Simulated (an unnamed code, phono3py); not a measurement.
# Heat carried by phonons in TePb (Fm-3m), part 2 of 4

Wanted: κ(T), lifetimes and mean free paths for TePb.

Experimental results on record:
- thermal conductivity 2.4 W/m/K near room temperature (given in “Ultralow thermal conductivity from transverse acoustic phonon suppression in distorted crystalline \alpha-MgAgSb”, 2020, arxiv:2001.07070)
- thermal conductivity 2.4 W/m/K near room temperature (given in “Ultralow thermal conductivity from transverse acoustic phonon suppression in distorted crystalline α-MgAgSb”, 2020, pmc:7029039)

unnamed code; DFT LDA, scalar-relativistic, plane waves, PAW; PAW set soft_1.

So far. Step 2 (Probe on a coarse mesh): The start is under -1.7 GPa at this level and looks like an insulator or semiconductor on this mesh.

### Step 4. A second relaxation

The relaxation is run once more from where the first one ended, as the script does after a large change of volume or of the gap, with mesh and occupations reviewed.

Contents of input.yaml:

```yaml
crystal:
  lattice:
    - [0.0, 3.1914409291, 3.1914409291]
    - [3.1914409291, 0.0, 3.1914409291]
    - [3.1914409291, 3.1914409291, 0.0]
  atoms:
    - { symbol: Te, position: [0.5, 0.5, 0.5] }
    - { symbol: Pb, position: [0.0, 0.0, 0.0] }
kpoints:
  mp_grid: { grid: [10, 10, 10] }
hamiltonian:
  xc: lda
  pseudopotentials: { kind: paw, paw: { folder: soft_1 }, xc_functional: pbe }
scf:
  occupations: { method: gaussian, width: 0.02 }
  lower_state_search: "off"
output:
  forces: true
  stress: true
  eigenvalues: true
  write_density: true
  write_potential: true
  elf: true
  volumetric_format: npy
relax:
  adjacent_minimum: "off"
  f_tol: 0.005
  max_steps: 80
  cell: { stress_tol: 0.05 }
```

On the command line:

```
dft run input.yaml --threads 8 --pin off --max-ram 19456MiB --backend cpu --events-out ev --progress --plain --runs-dir out
```

Numbers of over 12 decimals in the logs are rounded to 6 here.

Output:

```text
[...]
Crystal: 2 atoms, lattice volume = 65.012 Å³
Basis set: ecut = 420 eV, 1243 PW (Γ)
Bands: 19, of which v1, the nominal top of the filled ones, is band 15 counted from 1 (14 counted from 0)
Symmetry: 48 space group operations
[...]
k-points: 47 of 1000
[...]
SCF iter   1: F=—  HF=-18432.523414 eV  |F-HF|=—  |Δ(HF+E_count)|=         —  Δρ=2.55e-2  dr2=1.15e0  ethr=3.10e-3  ⟨swp⟩=7.9  Hψ=5310  notcnv=0
[...]
SCF iter   7: F=-18432.131831 eV  HF=-18432.131831 eV  |F-HF|=4.90e-9  |Δ(HF+E_count)|=   5.35e-8  Δρ=3.04e-6  dr2=7.10e-9  ethr=2.17e-10  ⟨swp⟩=6.5  Hψ=5228  notcnv=0
SCF 1 converged in 7 iterations: F = -18432.131831 eV  dr2 = 7.10e-9
[...]
relax step   1: F+E_penalty+E_count = -18432.13183116 eV  Δ(F+E_penalty+E_count) = +0.000e0 eV  max|allowed force component| = 1.532e-29 eV/Å  Δτ_max = 0.0000 Å  P = -0.059 GPa  Ω = 65.012 Å³  (7 SCF iters, dr2 threshold 1.00e-7 eV, accepted)
Crystal: 2 atoms, lattice volume = 64.899 Å³
[...]
SCF iter   6: F=-18432.131867 eV  HF=-18432.131867 eV  |F-HF|=3.64e-12  |Δ(HF+E_count)|=    0.00e0  Δρ=6.91e-9  dr2=3.64e-14  ethr=1.00e-12  ⟨swp⟩=5.2  Hψ=4509  notcnv=0
SCF 2 converged in 6 iterations: F = -18432.131867 eV  dr2 = 3.64e-14
relax step   2: F+E_penalty+E_count = -18432.13186690 eV  Δ(F+E_penalty+E_count) = -3.574e-5 eV  max|allowed force component| = 1.241e-28 eV/Å  Δτ_max = 0.0000 Å  P = +0.026 GPa  Ω = 64.899 Å³  energy of the carried Pulay correction = +2.421e-5 eV  (6 SCF iters, accepted)
[...]
SCF iter   1: F=—  HF=-18432.131848 eV  |F-HF|=—  |Δ(HF+E_count)|=         —  Δρ=2.20e-6  dr2=7.49e-10  ethr=1.94e-7  ⟨swp⟩=3.4  Hψ=7905  notcnv=0
eigensolver tolerance schedule: the retry pair's looser diagonalisation over-reported the residual by 77856.07 of it (diagonalisation noise at an unbounded share of the residual, at the tolerance the schedule requests for it); recorded, not acted on — ethr = c·dr2/N_el stays at c = 1.0e-1
SCF iter   2: F=—  HF=-18432.131847 eV  |F-HF|=—  |Δ(HF+E_count)|=   1.56e-6  Δρ=1.06e-6  dr2=2.58e-10  ethr=2.50e-12  ⟨swp⟩=4.3  Hψ=2655  notcnv=0
[...]
SCF iter   7: F=-18432.131847 eV  HF=-18432.131847 eV  |F-HF|=0.00e0  |Δ(HF+E_count)|=  3.64e-12  Δρ=1.74e-9  dr2=1.64e-15  ethr=1.00e-12  ⟨swp⟩=4.7  Hψ=4025  notcnv=0
SCF 3 converged in 7 iterations: F = -18432.131847 eV  dr2 = 1.64e-15
relax step   3: F+E_penalty+E_count = -18432.13184659 eV  Δ(F+E_penalty+E_count) = +2.032e-5 eV  max|allowed force component| = 6.521e-29 eV/Å  Δτ_max = 0.0000 Å  P = +0.026 GPa  Ω = 64.899 Å³  stress off target by 2.59e-2 GPa  SCF on the basis re-selected at this cell (its energy is not comparable with the rows above)  (7 SCF iters)
[...]
SCF converged after 7 iterations
Free energy (F): -18432.131847 eV
[...]
Internal energy: -18432.131847 eV  (E = F + TS)
E sigma→0 (E₀):  -18432.131847 eV
Fermi energy:    9.348022 eV
[...]
--- Stress (GPa, compression-positive) ---
        0.025887      -0.000000      -0.000000
       -0.000000       0.025887      -0.000000
       -0.000000      -0.000000       0.025887
  P = ⅓ Tr σ = 0.0259 GPa (0.259 kbar)
--- Band table (eV; the first three rows and the last of 47) ---
  k-point 0: bands = [... 11 lower, 3.4201, 7.5895, 7.5895, 7.5895, 13.1102, 13.1102, 13.1102, 14.8347]
  k-point 1: bands = [... 11 lower, 3.1026, 7.6169, 7.6169, 7.7747, 12.5461, 12.6898, 12.6898, 14.6497]
  k-point 2: bands = [... 11 lower, 2.3387, 7.7022, 7.7022, 8.1569, 11.5625, 11.8577, 11.8577, 14.7028]
  k-point 46: bands = [... 11 lower, 0.9085, 4.7593, 5.2886, 8.2142, 11.1645, 13.6770, 14.8035, 15.4389]
--- Relaxed structure (2 steps of the walk, 2 accepted, 1 SCFs on fresh bases) ---
[...]
cell:  # Å, volume = 64.8989 Å³
    - [0, 3.189597, 3.189597]
    - [3.189597, 0, 3.189597]
    - [3.189597, 3.189597, 0]
  atoms:
    - { symbol: Te, position: [0.500000, 0.500000, 0.500000] }
    - { symbol: Pb, position: [0, 0, 0] }
```

The job ended after 2.3 s (8 threads of Arm Neoverse V1, shared host; peak memory 0.42 GiB; 15 s of CPU time).

Little changed from the start: no atom moved by 0.005 Å and no cell edge by 0.1 %.

Numbers from this step:

```yaml
pressure: 0.02589 GPa
gap_on_the_k_mesh: 0.5748 eV
volume_per_atom: 32.45 Å³/atom
```

Electrostatic potential energy in the ac plane of the conventional cell at fractional y = 0.000, with atoms of Te and Pb within 0.2 Å of it. With pseudopotentials it is smooth inside the atoms' cores, unlike the true potential.

Ten even steps from '0' (-32 eV) to '9' (13 eV), each cell a mean:
```
002798528952798500
015899732325899720
468999975468999875
889999998899999998
999999999999999999
789999987788999987
237999852137899852
623898610003899625
962798400101798439
952798500002798528
325899720015899732
468999875468999975
899999998889999998
999999999999999999
788999987789999987
137899852237999852
003899625623898610
101798439962798400
```
Columns run along a (6.4 Å; values clipped at the 3rd and 97th percentile), rows up along c (6.4 Å), edges of the conventional cell, whose origin can differ from the input's. Atoms in or near the plane, at fractional coordinates: Te at (0.50, 0.00), Te at (0.00, 0.50), Pb at (0.00, 0.00), Pb at (0.50, 0.50).

ELF in the ac plane of the conventional cell at fractional y = 0.000, with atoms of Te and Pb within 0.2 Å of it. It is the smooth field of the valence electrons, not physical close to the nuclei.

Ten even steps from '_' (0.02) to '@' (0.62), each cell a mean:
```
__--**++++@@%%==..__::##@@**==**++..
==****====%%@@##====**%%@@++--++**++
****==--::**@@@@%%%%@@@@%%--::==++**
====--....--**%%@@@@%%##==....::--==
##**++::....::==++++==--......--++**
@@@@@@**::..--==++++==--::..==%%@@@@
**##@@@@++--==********++----##@@%%##
..==##@@**==****--::==**====%%@@**::
__..**@@##==**==____::**++++@@%%==__
__::##@@**==**++..__--**++++@@%%==..
==**%%@@++--++**++==****====%%@@##==
%%@@@@%%--::==++******==--::**@@@@%%
@@%%##==....::--======--....--**%%@@
++==--......--++**##**++::....::==++
++==--::..==%%@@@@@@@@@@**::..--==++
****++----##@@%%##**##@@@@++--==****
::==**====%%@@**::..==##@@**==****--
__::**++++@@%%==____..**@@##==**==__
```
Columns run along a (6.4 Å), rows up along c (6.4 Å), edges of the conventional cell, whose origin can differ from the input's. Atoms in or near the plane, at fractional coordinates: Te at (0.50, 0.00), Te at (0.00, 0.50), Pb at (0.00, 0.00), Pb at (0.50, 0.50).

Valence density in the ac plane of the conventional cell at fractional y = 0.000, with atoms of Te and Pb within 0.2 Å of it. It is the smooth field of the valence electrons, not physical close to the nuclei.

Values in e/Å³, 10 rows by 16 columns, each cell a mean:
```
 5  3  1  0  0  0  2  7  9  3  1  0  0  0  2  4
 1  0  0  0  0  0  0  1  1  0  0  0  0  0  0  1
 0  0  0  0  0  0  0  0  0  0  0  0  0  0  0  0
 1  1  0  0  0  0  1  1  1  1  0  0  0  0  1  1
12  5  1  0  0  1  2  5  6  4  1  0  0  0  2  9
 9  3  1  0  0  0  2  4  5  3  1  0  0  0  2  7
 1  0  0  0  0  0  0  1  1  0  0  0  0  0  0  1
 0  0  0  0  0  0  0  0  0  0  0  0  0  0  0  0
 1  1  0  0  0  0  1  1  1  1  0  0  0  0  1  1
 6  4  1  0  0  0  2  9 12  5  1  0  0  1  2  5
```
Columns run along a (6.4 Å), rows up along c (6.4 Å), edges of the conventional cell, whose origin can differ from the input's. Atoms in or near the plane, at fractional coordinates: Te at (0.50, 0.00), Te at (0.00, 0.50), Pb at (0.00, 0.00), Pb at (0.50, 0.50).

### Step 5. Relaxing to small residual forces and stress

The thresholds are tightened for a last relaxation ahead of the phonons, and where mesh or smearing change with them the cell follows.

input.yaml, the sections that differ from step 4:

```yaml
crystal:
  lattice:
    - [0.0, 3.1895969968, 3.1895969968]
    - [3.1895969968, 0.0, 3.1895969968]
    - [3.1895969968, 3.1895969968, 0.0]
  atoms:
    - { symbol: Te, position: [0.5, 0.5, 0.5] }
    - { symbol: Pb, position: [0.0, 0.0, 0.0] }
scf:
  occupations: { method: fixed }
  lower_state_search: "off"
output:
  forces: true
  stress: true
  eigenvalues: true
relax:
  adjacent_minimum: "off"
  f_tol: 0.001
  max_steps: 60
  cell: { stress_tol: 0.01 }
# kpoints, hamiltonian: as in step 4
```

Output:

```text
[...]
Crystal: 2 atoms, lattice volume = 64.899 Å³
Basis set: ecut = 420 eV, 1243 PW (Γ)
Bands: 19, of which v1, the nominal top of the filled ones, is band 15 counted from 1 (14 counted from 0)
Symmetry: 48 space group operations
[...]
k-points: 47 of 1000
[...]
k-point 46: bands = [... 11 lower, 0.9017, 4.7545, 5.2835, 8.2066, 11.1558, 13.6691, 14.7937, 15.4282]
--- Relaxed structure (3 steps of the walk, 3 accepted, 1 SCFs on fresh bases) ---
[...]
cell:  # Å, volume = 64.9333 Å³
    - [0, 3.190160, 3.190160]
    - [3.190160, 0, 3.190160]
    - [3.190160, 3.190160, 0]
  atoms:
    - { symbol: Te, position: [0.5, 0.5, 0.5] }
    - { symbol: Pb, position: [0, 0, 0] }
[key lines of the parts left out:]
SCF converged after 5 iterations
Free energy (F): -18432.131848 eV
Fermi energy:    9.051621 eV
P = ⅓ Tr σ = 0.0000 GPa (0.000 kbar)
```

Wall time 2.5 s (8 threads); peak memory 0.41 GiB; 16 s of CPU time.

Little changed from the start: no atom moved by 0.005 Å and no cell edge by 0.1 %.

This step gave:

- pressure: 1.21e-5 GPa
- gap on the k-mesh: 0.5760 eV
- volume per atom: 32.47 Å³/atom

The residual pressure is 1.2e-5 GPa, small enough for phonons.

(Part 2 of 4 ends here.)

[Logs are printed without paths, hosts, clocks, repeated set-up lines and the standing remarks that a program may print on its own settings, such as how far it seeks lower states.]

[Hosts, paths, dates, database ids (printed as entryN), source tags and the programs' standing remarks are cut or masked in the printed files.]

[A step with changed settings may run another functional than the one named; its input shows which.]
